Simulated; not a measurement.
## Angle-resolved view of the (001) face of WSi2 (12-atom slab)

Aim: the bands that angle-resolved photoemission would see on the (001) face of WSi2 (12-atom slab), and the vacuum level. Spin–orbit coupling is left out of the bands unless a step names it.

Method: DFT, PBE, plane-wave PAW, default files, scalar-relativistic.

### 1. Set-up

The cell holds 12 atoms: 8 Si and 4 W. Cell: a = 3.214 Å, b = 3.214 Å, c = 30.333 Å, α = 90.0°, β = 90.0°, γ = 90.0°. It derives from Si2W. How the cell was made: stoichiometric; both faces alike. Regions: L1, 1 atom (1 Si); L2, 1 atom (1 W); L3, 1 atom (1 Si); mid, 2 atoms (2 Si); rest, 7 atoms (4 Si and 3 W). Vacuum lies along c.

### 2. Relaxing the atoms

Levels and vacuum steps follow bond lengths, so the atoms are relaxed first. 4 atoms are held to stand for the bulk.

Contents of input.yaml:

```yaml
crystal:
  lattice:
    - [3.2138, 0.0, 0.0]
    - [0.0, 3.2138, 0.0]
    - [0.0, 0.0, 30.33341494]
  atoms:
    - { symbol: Si, position: [0.5, 0.5, 0.736264446] }
    - { symbol: W, position: [1.0, 1.0, 0.693595908] }
    - { symbol: Si, position: [0.5, 0.5, 0.65092737] }
    - { symbol: Si, position: [1.0, 1.0, 0.607200507] }
    - { symbol: W, position: [0.5, 0.5, 0.564531969] }
    - { symbol: Si, position: [1.0, 1.0, 0.521863431] }
    - { symbol: Si, position: [0.5, 0.5, 0.478136569] }
    - { symbol: W, position: [1.0, 1.0, 0.435468031] }
    - { symbol: Si, position: [0.5, 0.5, 0.392799493] }
    - { symbol: Si, position: [1.0, 1.0, 0.34907263] }
    - { symbol: W, position: [0.5, 0.5, 0.306404092] }
    - { symbol: Si, position: [1.0, 1.0, 0.263735554] }
kpoints:
  mp_grid: { grid: [10, 10, 1] }
scf:
  occupations: { method: fermi_dirac, width: 0.05 }
  n_extra_bands: 11
hamiltonian:
  xc: pbe
  pseudopotentials: { kind: paw }
output:
  forces: true
  write_potential: true
  volumetric_format: []
relax:
  f_tol: 0.03
  max_steps: 45
  constraints: [{ sites: [4, 5, 6, 7] }]
```

Command:

```console
$ dft run input.yaml --threads 4 --pin off --max-ram 14336MiB --backend cpu --events-out ev --progress --plain --runs-dir out
```

Numbers of over 12 decimals in the logs are rounded to 6 here.

What it wrote:

```text
scf.n_extra_bands = 11 over 44 filled bands (N_el = 88.0): the run solves 55 bands
Engine: dft, x86_64-unknown-linux-gnu
Pseudopotentials: kind: paw
Pseudopotential: Si, paw, valence charge 4, recommended cutoff 420 eV (normal), Si.paw
Pseudopotential: W, paw, valence charge 14, recommended cutoff 420 eV (normal), W.paw
Functional definition: PBE
  parameter kappa = 0.804
  parameter beta = 0.066725
  exchange = pbe_x(kappa = kappa, mu = beta*pi^2/3)
  correlation = pbe_c(beta = beta)
Crystal: 12 atoms, lattice volume = 313.299 Å³
Basis set: ecut = 420 eV, 6133 PW (Γ), exchange–correlation on 48×48×432 points (8 copies of the dense FFT grid, shifted against one another)
Bands: 55, of which v1, the nominal top of the filled ones, is band 44 counted from 1 (43 counted from 0)
Symmetry: 16 space group operations
Space group: P4/nmm (ITA 129), of the structure as read, at distance tolerance 6.8e-5 Å
k-points: 21 of 100
Non-local potential: Si, projectors of the file, l = 0: 2, l = 1: 2, l = 2: 2
Non-local potential: W, projectors of the file, l = 0: 3, l = 1: 2, l = 2: 2, l = 3: 1
PAW form: soft (Blöchl's): semilocal exchange-correlation on the pseudo side does not see the compensation charge
PAW one-centre angular grid: Si, 110 points (default); XC on 64 Gauss nodes
PAW one-centre angular grid: W, 590 points (default); XC on 64 Gauss nodes
Initial density: superposition of atomic densities (neutral atoms: chi_scale 0, normalization atom), corrected by the library's trained network
Initial wavefunctions: pseudopotential atomic-orbital guess
Functional: x = pbe(κ = 0.804, μ = 0.219515), c = pbe(β = 0.066725)
SCF iter   1: F=—  HF=-46626.585053 eV  |F-HF|=—  |Δ(HF+E_count)|=         —  Δρ=4.78e-3  dr2=1.67e-1  ethr=1.77e-3  ⟨swp⟩=10.5  Hψ=6537  notcnv=0  defer=17
preconditioner: auto → LDOS  [metal: Δε(μ)=0.093 eV  Ē_g=6.934 eV  σ=0.050 eV  W_gap=0.42  n_scr=56 (ndim 8)  ℏωp=15.7 eV  f_vac=0.414  D(μ)=3.76/eV (n_scr^D=14)  β→1.0]
SCF iter   2: F=—  HF=-46626.616420 eV  |F-HF|=—  |Δ(HF+E_count)|=   3.14e-2  Δρ=3.22e-3  dr2=3.91e-1  ethr=1.89e-4  ⟨swp⟩=4.8  Hψ=2890  notcnv=0  defer=48  recentre
SCF iter   3: F=—  HF=-46626.577250 eV  |F-HF|=—  |Δ(HF+E_count)|=   3.92e-2  Δρ=1.95e-3  dr2=3.86e-2  ethr=1.89e-4  ⟨swp⟩=3.4  Hψ=2179  notcnv=0  defer=48
SCF iter   4: F=—  HF=-46626.573722 eV  |F-HF|=—  |Δ(HF+E_count)|=   3.53e-3  Δρ=2.46e-4  dr2=8.19e-4  ethr=4.39e-5  ⟨swp⟩=2.1  Hψ=1671  notcnv=0  defer=48
SCF iter   5: F=—  HF=-46626.573848 eV  |F-HF|=—  |Δ(HF+E_count)|=   1.26e-4  Δρ=1.10e-4  dr2=5.07e-5  ethr=9.31e-7  ⟨swp⟩=3.0  Hψ=2009  notcnv=0  defer=48
SCF iter   6: F=-46626.573879 eV  HF=-46626.573880 eV  |F-HF|=5.46e-7  |Δ(HF+E_count)|=   3.15e-5  Δρ=3.67e-5  dr2=6.74e-6  ethr=2.56e-8  ⟨swp⟩=15.3  Hψ=13174  notcnv=0
SCF 1 converged in 6 iterations: F = -46626.573879 eV  dr2 = 6.74e-6
  greatest PAW one-centre occupation: 1.000 electrons in one spin orbital (limit 2), on the W atom at site 10 (counted from 0), in its partial waves of l = 0
relax step   1: F+E_penalty+E_count = -46626.57387915 eV  Δ(F+E_penalty+E_count) = +0.000e0 eV  max|allowed force component| = 5.156e-1 eV/Å  Δτ_max = 0.0000 Å  (6 SCF iters, dr2 threshold 2.25e-5 eV, accepted)
Initial density: handed on by an earlier stage of this run
Initial wavefunctions: those handed on with the density
iter 1 solved again at ethr=3.55e-5 eV; its pass at ethr=3.10e-3 eV (dr2=3.12e-2 eV) is discarded
SCF iter   1: F=—  HF=-46626.604091 eV  |F-HF|=—  |Δ(HF+E_count)|=         —  Δρ=1.74e-3  dr2=3.26e-2  ethr=3.55e-5  ⟨swp⟩=2.1  Hψ=3614  notcnv=0  defer=52
preconditioner: auto → LDOS  [metal: Δε(μ)=0.055 eV  Ē_g=6.940 eV  σ=0.050 eV  W_gap=0.26  n_scr=56 (ndim 8)  ℏωp=15.7 eV  f_vac=0.416  D(μ)=3.78/eV (n_scr^D=14)  β→1.0]
SCF iter   2: F=—  HF=-46626.605839 eV  |F-HF|=—  |Δ(HF+E_count)|=   1.75e-3  Δρ=1.48e-3  dr2=4.42e-2  ethr=3.55e-5  ⟨swp⟩=3.0  Hψ=2239  notcnv=0  defer=52
SCF iter   3: F=—  HF=-46626.599203 eV  |F-HF|=—  |Δ(HF+E_count)|=   6.64e-3  Δρ=2.21e-4  dr2=4.39e-4  ethr=3.55e-5  ⟨swp⟩=2.2  Hψ=1724  notcnv=0  defer=52
SCF iter   4: F=—  HF=-46626.599432 eV  |F-HF|=—  |Δ(HF+E_count)|=   2.28e-4  Δρ=9.94e-5  dr2=1.66e-4  ethr=4.99e-7  ⟨swp⟩=2.9  Hψ=2278  notcnv=0  defer=52
SCF iter   5: F=-46626.599426 eV  HF=-46626.599424 eV  |F-HF|=1.23e-6  |Δ(HF+E_count)|=   7.63e-6  Δρ=3.49e-5  dr2=5.27e-6  ethr=1.89e-8  ⟨swp⟩=13.7  Hψ=12506  notcnv=0
SCF 2 converged in 5 iterations: F = -46626.599426 eV  dr2 = 5.27e-6
  greatest PAW one-centre occupation: 0.999 electrons in one spin orbital (limit 2), on the W atom at site 10 (counted from 0), in its partial waves of l = 0
relax step   2: F+E_penalty+E_count = -46626.59942553 eV  Δ(F+E_penalty+E_count) = -2.555e-2 eV  max|allowed force component| = 9.278e-2 eV/Å  Δτ_max = 0.0378 Å  (5 SCF iters, dr2 threshold 1.66e-5 eV, accepted)
SCF iter   1: F=—  HF=-46626.600031 eV  |F-HF|=—  |Δ(HF+E_count)|=         —  Δρ=2.14e-4  dr2=3.94e-4  ethr=8.94e-6  ⟨swp⟩=2.0  Hψ=2146  notcnv=0  defer=52
preconditioner: auto → LDOS  [metal: Δε(μ)=0.064 eV  Ē_g=6.937 eV  σ=0.050 eV  W_gap=0.30  n_scr=56 (ndim 8)  ℏωp=15.7 eV  f_vac=0.416  D(μ)=3.91/eV (n_scr^D=14)  β→1.0]
SCF iter   2: F=—  HF=-46626.600048 eV  |F-HF|=—  |Δ(HF+E_count)|=   1.71e-5  Δρ=1.88e-4  dr2=7.41e-4  ethr=4.47e-7  ⟨swp⟩=3.2  Hψ=2574  notcnv=0  defer=52
SCF iter   3: F=—  HF=-46626.599958 eV  |F-HF|=—  |Δ(HF+E_count)|=   9.02e-5  Δρ=5.52e-5  dr2=7.48e-5  ethr=4.47e-7  ⟨swp⟩=2.0  Hψ=1728  notcnv=0  defer=52
SCF iter   4: F=—  HF=-46626.600198 eV  |F-HF|=—  |Δ(HF+E_count)|=   2.40e-4  Δρ=9.57e-6  dr2=1.26e-6  ethr=8.50e-8  ⟨swp⟩=2.0  Hψ=1579  notcnv=0  defer=52
SCF iter   5: F=—  HF=-46626.600198 eV  |F-HF|=—  |Δ(HF+E_count)|=   2.82e-7  Δρ=2.75e-6  dr2=1.03e-7  ethr=1.43e-9  ⟨swp⟩=3.1  Hψ=2244  notcnv=0  defer=52
SCF iter   6: F=-46626.600198 eV  HF=-46626.600198 eV  |F-HF|=5.02e-10  |Δ(HF+E_count)|=   3.96e-8  Δρ=1.26e-6  dr2=1.62e-8  ethr=1.14e-10  ⟨swp⟩=11.8  Hψ=9407  notcnv=0
SCF 3 converged in 6 iterations: F = -46626.600198 eV  dr2 = 1.62e-8
relax step   3: F+E_penalty+E_count = -46626.60019810 eV  Δ(F+E_penalty+E_count) = -7.726e-4 eV  max|allowed force component| = 1.597e-2 eV/Å  Δτ_max = 0.0059 Å  (6 SCF iters, accepted)
NSCF: frozen V_eff on 21 k-points
the band table was solved once a step of the walk had ended and its energy, with any forces and stress, was formed, with the checks that follow a solve (6980 applications of the Hamiltonian). They found nothing against the state; the energy, forces and stress were not computed again (output.eigenvalues in the input reference)
WARN: The output density's exchange-correlation potential varies sharply where the density is thin. Do not read a vacuum level from v_tot or v_xc, or from such a field of the output density. On a cell that repeats whose density bears no net charge and no dipole along the vacuum's axis use v_es (v_loc + v_h of the components); under efield.dipole_correction with no amplitude use v_es + v_field, which holds any externa [...]
SCF converged after 6 iterations
Free energy (F): -46626.600198 eV
Harris-Foulkes:  -46626.600198 eV  (|F-HF|=5.02e-10)
Internal energy: -46626.566513 eV  (E = F + TS)
E sigma→0 (E₀):  -46626.583356 eV
Entropy (-TS):   -0.033685 eV (-2.807 meV/atom)
Fermi energy:    6.436933 eV
--- Per-component energies (eV) ---
  E_band       = -1202.804944
  E_kinetic    = 2154.859099
  E_local      = -85937.251654  (includes V_loc(G=0)·N_el)
  E_nonlocal   = 205.719636
  E_hartree    = 42121.143281
  E_xc         = -1522.163323
  E_vxc        = -1346.644024  (∫ρ·V_xc dr)
  E_paw        = -38352.730340  (= ΣΔE_a)
  E_vpaw       = -521.743716  (= ΣTr[D̂ρ^β])
  E_aug_tail   = -0.000261  (compensation charges beyond the density's cutoff)
  E_ewald      = 34703.857048
  E_smearing   = -0.033685  (= −TS)
  E_closure    = 0.000000  (closes the sum)
  Σ components = -46626.600198   (vs F -46626.600198, Δ=0.00e0)
--- Forces (eV/Å), atoms counted from 1 ---
  atom   1  Si    -0.00000000     0.00000000    -0.00946329
  atom   2  W     -0.00000000     0.00000000     0.00815928
  atom   3  Si     0.00000000     0.00000000    -0.01596716
  atom   4  Si    -0.00000000     0.00000000     0.00994129
  atom   5  W     -0.00000000     0.00000000     0.23048128
  atom   6  Si    -0.00000000     0.00000000     0.04665950
  atom   7  Si     0.00000000     0.00000000    -0.04665950
  atom   8  W     -0.00000000     0.00000000    -0.23048128
  atom   9  Si     0.00000000     0.00000000    -0.00994129
  atom  10  Si    -0.00000000     0.00000000     0.01596716
  atom  11  W     -0.00000000     0.00000000    -0.00815928
  atom  12  Si     0.00000000     0.00000000     0.00946329
  max |Σ_I F_I| component: 2.60e-17 eV/Å
--- Band table (eV; the first three rows and the last of 21) ---
  k-point 0: bands = [... 40 lower, 6.7604, 6.7604, 7.1367, 7.2412, 7.2683, 7.2727, 7.3303, 7.3932, ... 7 higher]
  k-point 1: bands = [... 40 lower, 6.2326, 6.4917, 6.5863, 6.5953, 6.7220, 7.1289, 7.3012, 7.7948, ... 7 higher]
  k-point 2: bands = [... 40 lower, 5.4760, 5.7324, 6.0165, 6.2332, 6.7845, 6.9653, 7.2675, 7.9021, ... 7 higher]
  k-point 20: bands = [... 40 lower, 4.6302, 4.6302, 4.7372, 4.7372, 6.6841, 6.6841, 8.5784, 8.5784, ... 7 higher]
--- Relaxed structure (3 steps of the walk, 3 accepted, 0 SCFs on fresh bases) ---
  F+E_penalty+E_count = -46626.60019810 eV   max|allowed force component| = 1.597e-2 eV/Å
  atoms:
    - { symbol: Si, position: [0.5, 0.5, 0.735860] }
    - { symbol: W, position: [1.0, 1.0, 0.693462] }
    - { symbol: Si, position: [0.5, 0.5, 0.651481] }
    - { symbol: Si, position: [1.0, 1.0, 0.608396] }
    - { symbol: W, position: [0.5, 0.5, 0.564532] }
    - { symbol: Si, position: [1.0, 1.0, 0.521863] }
    - { symbol: Si, position: [0.5, 0.5, 0.478137] }
    - { symbol: W, position: [1.0, 1.0, 0.435468] }
    - { symbol: Si, position: [0.5, 0.5, 0.391604] }
    - { symbol: Si, position: [1.0, 1.0, 0.348519] }
    - { symbol: W, position: [0.5, 0.5, 0.306538] }
    - { symbol: Si, position: [1.0, 1.0, 0.264140] }
```

It took 48 s on 4 threads of AMD EPYC (Zen 3), shared host; peak memory 0.94 GiB; 2.4 min of CPU time.

Step by step:

| step | energy less that of the first step (eV) | largest force component (eV/Å) |
| --- | --- | --- |
| 1 | 0.0000 | 0.5156 |
| 2 | -0.0255 | 0.0928 |
| 3 | -0.0263 | 0.0160 |

Forces are held to the 16 operations that the run works with; a distortion that breaks them can't arise in this run.

The atoms that moved most (Å):

| atom | dx | dy | dz | length |
| --- | --- | --- | --- | --- |
| Si4 | 0.000 | 0.000 | 0.036 | 0.036 |
| Si9 | 0.000 | 0.000 | -0.036 | 0.036 |
| Si3 | 0.000 | 0.000 | 0.017 | 0.017 |
| Si10 | 0.000 | 0.000 | -0.017 | 0.017 |
| Si12 | 0.000 | 0.000 | 0.012 | 0.012 |
| Si1 | 0.000 | 0.000 | -0.012 | 0.012 |

Final coordinates:

```cif
data_structure
_symmetry_space_group_name_H-M 'P 1'
_symmetry_Int_Tables_number 1
_cell_length_a 3.2138
_cell_length_b 3.2138
_cell_length_c 30.3334
_cell_angle_alpha 90.000
_cell_angle_beta 90.000
_cell_angle_gamma 90.000
_cell_volume 313.30
loop_
_atom_site_label
_atom_site_type_symbol
_atom_site_fract_x
_atom_site_fract_y
_atom_site_fract_z
_atom_site_occupancy
Si1 Si 0.50000 0.50000 0.73586 1
W2 W 0.00000 0.00000 0.69346 1
Si3 Si 0.50000 0.50000 0.65148 1
Si4 Si 0.00000 0.00000 0.60840 1
W5 W 0.50000 0.50000 0.56453 1
Si6 Si 0.00000 0.00000 0.52186 1
Si7 Si 0.50000 0.50000 0.47814 1
W8 W 0.00000 0.00000 0.43547 1
Si9 Si 0.50000 0.50000 0.39160 1
Si10 Si 0.00000 0.00000 0.34852 1
W11 W 0.50000 0.50000 0.30654 1
Si12 Si 0.00000 0.00000 0.26414 1
```

Numbers from this step:

```
free energy               : -46626.6002 eV
energy at zero smearing   : -46626.5834 eV
smearing term TS          : 0.03368 eV
Fermi energy              : 6.437 eV
symmetry operations       : 16
work function, upper face : 4.492 eV
work function, lower face : 4.492 eV
```

The relaxation ends 2.2 meV an atom lower, with a largest force component of 0.016 eV/Å on the free atoms.

### 3. Layer-resolved bands, DOS and potential

This is the main run. States are solved along the surface zone's path and weighed by where they lie along the normal, since photoemission sees the top layers.

Contents of input.yaml:

```yaml
crystal:
  lattice:
    - [3.2138, 0.0, 0.0]
    - [0.0, 3.2138, 0.0]
    - [0.0, 0.0, 30.33341494]
  atoms:
    - { symbol: Si, position: [0.5, 0.5, 0.7358604125] }
    - { symbol: W, position: [1.0, 1.0, 0.6934618814] }
    - { symbol: Si, position: [0.5, 0.5, 0.6514808769] }
    - { symbol: Si, position: [1.0, 1.0, 0.6083963858] }
    - { symbol: W, position: [0.5, 0.5, 0.564531969] }
    - { symbol: Si, position: [1.0, 1.0, 0.521863431] }
    - { symbol: Si, position: [0.5, 0.5, 0.478136569] }
    - { symbol: W, position: [1.0, 1.0, 0.435468031] }
    - { symbol: Si, position: [0.5, 0.5, 0.3916036142] }
    - { symbol: Si, position: [1.0, 1.0, 0.3485191231] }
    - { symbol: W, position: [0.5, 0.5, 0.3065381186] }
    - { symbol: Si, position: [1.0, 1.0, 0.2641395875] }
kpoints:
  mp_grid: { grid: [12, 12, 1] }
scf:
  occupations: { method: fermi_dirac, width: 0.05 }
  n_extra_bands: 11
hamiltonian:
  xc: pbe
  pseudopotentials: { kind: paw }
output:
  forces: true
  write_potential: true
  volumetric_format: []
  dos:
    projected: true
    de: 0.05
    e_range: [-30, 12]
    method: { smearing: { sigma: 0.15, scheme: gaussian } }
  eigenstates:
    kpoints:
      - [0.5, 0.5, 0.0]
      - [0.46428571, 0.46428571, 0.0]
      - [0.42857143, 0.42857143, 0.0]
      - [0.39285714, 0.39285714, 0.0]
      - [0.35714286, 0.35714286, 0.0]
      - [0.32142857, 0.32142857, 0.0]
      # [... 26 more points ...]
      - [0.5, 0.4, 0.0]
      - [0.5, 0.45, 0.0]
    e_range: [-8.0, 4.0]
    unfold:
      supercell_matrix: [[1, 0, 0], [0, 1, 0], [0, 0, 1]]
      layers:
        axis: 3
        edges: [0.132272, 0.370061, 0.394077, 0.605923, 0.629938, 0.867727]
```

What it wrote:

```text
[...]
Crystal: 12 atoms, lattice volume = 313.299 Å³
Basis set: ecut = 420 eV, 6133 PW (Γ), exchange–correlation on 48×48×432 points (8 copies of the dense FFT grid, shifted against one another)
Bands: 55, of which v1, the nominal top of the filled ones, is band 44 counted from 1 (43 counted from 0)
Symmetry: 16 space group operations
[...]
k-points: 28 of 144
[...]
SCF iter   1: F=—  HF=-46626.616718 eV  |F-HF|=—  |Δ(HF+E_count)|=         —  Δρ=4.60e-3  dr2=1.78e-1  ethr=1.77e-3  ⟨swp⟩=10.2  Hψ=8584  notcnv=0  defer=21
[...]
SCF iter   8: F=-46626.602278 eV  HF=-46626.602278 eV  |F-HF|=1.02e-7  |Δ(HF+E_count)|=   9.02e-8  Δρ=2.72e-6  dr2=3.42e-8  ethr=1.14e-10  ⟨swp⟩=24.1  Hψ=15897  notcnv=0
SCF 1 converged in 8 iterations: F = -46626.602278 eV  dr2 = 3.42e-8
[...]
NSCF: frozen V_eff on 34 k-points
[...]
SCF converged after 8 iterations
Free energy (F): -46626.602278 eV
[...]
Internal energy: -46626.566601 eV  (E = F + TS)
E sigma→0 (E₀):  -46626.584440 eV
Entropy (-TS):   -0.035677 eV (-2.973 meV/atom)
Fermi energy:    6.413535 eV
[...]
--- Forces (eV/Å), atoms counted from 1 ---
  atom   1  Si    -0.00000000     0.00000000    -0.00983119
  atom   2  W     -0.00000000     0.00000000     0.01955374
  atom   3  Si    -0.00000000     0.00000000    -0.00956271
  atom   4  Si     0.00000000     0.00000000    -0.04999511
  atom   5  W      0.00000000     0.00000000     0.24875440
  atom   6  Si     0.00000000     0.00000000     0.07727082
  atom   7  Si    -0.00000000     0.00000000    -0.07727082
  atom   8  W      0.00000000     0.00000000    -0.24875440
  atom   9  Si    -0.00000000     0.00000000     0.04999511
  atom  10  Si     0.00000000     0.00000000     0.00956271
  atom  11  W      0.00000000     0.00000000    -0.01955374
  atom  12  Si    -0.00000000     0.00000000     0.00983119
  max |Σ_I F_I| component: 6.94e-18 eV/Å
--- Band table (eV; the first three rows and the last of 28) ---
  k-point 0: bands = [... 40 lower, 6.7600, 6.7600, 7.1322, 7.2464, 7.2649, 7.2673, 7.3383, 7.4100, ... 7 higher]
  k-point 1: bands = [... 40 lower, 6.3464, 6.6402, 6.7275, 6.7442, 6.7734, 7.1419, 7.3000, 7.7703, ... 7 higher]
  k-point 2: bands = [... 40 lower, 5.7327, 5.9826, 6.1189, 6.2080, 6.7503, 7.0138, 7.2540, 7.9016, ... 7 higher]
  k-point 27: bands = [... 40 lower, 4.6285, 4.6285, 4.7469, 4.7469, 6.6820, 6.6820, 8.5791, 8.5791, ... 7 higher]
```

The job ended after 50 s (4 threads; peak memory 1 GiB; 2.8 min of CPU time).

Numbers from this step:

```yaml
free_energy: -46626.6023 eV
energy_at_zero_smearing: -46626.5844 eV
smearing_term_ts: 0.03568 eV
fermi_energy: 6.414 eV
zero_of_energy: Fermi level
share_of_occupied_states_in_no_projected_shell: 0.017 of the occupied states in the window
dos_at_the_fermi_level: 4.489 states/eV/cell
work_function_upper_face: 4.514 eV
work_function_lower_face: 4.514 eV
```

[end of part 1 of 3]

[Logs are printed without paths, hosts, clocks, repeated set-up lines and the standing remarks that a program may print on its own settings, such as how far it seeks lower states.]

[Hosts, paths, dates, database ids (printed as entryN), source tags and the programs' standing remarks are cut or masked in the printed files.]

[Maps of the electrostatic potential energy from the program leave out the sawtooth potential of an applied field or a dipole correction, so their vacuum need not be flat; work functions include it.]
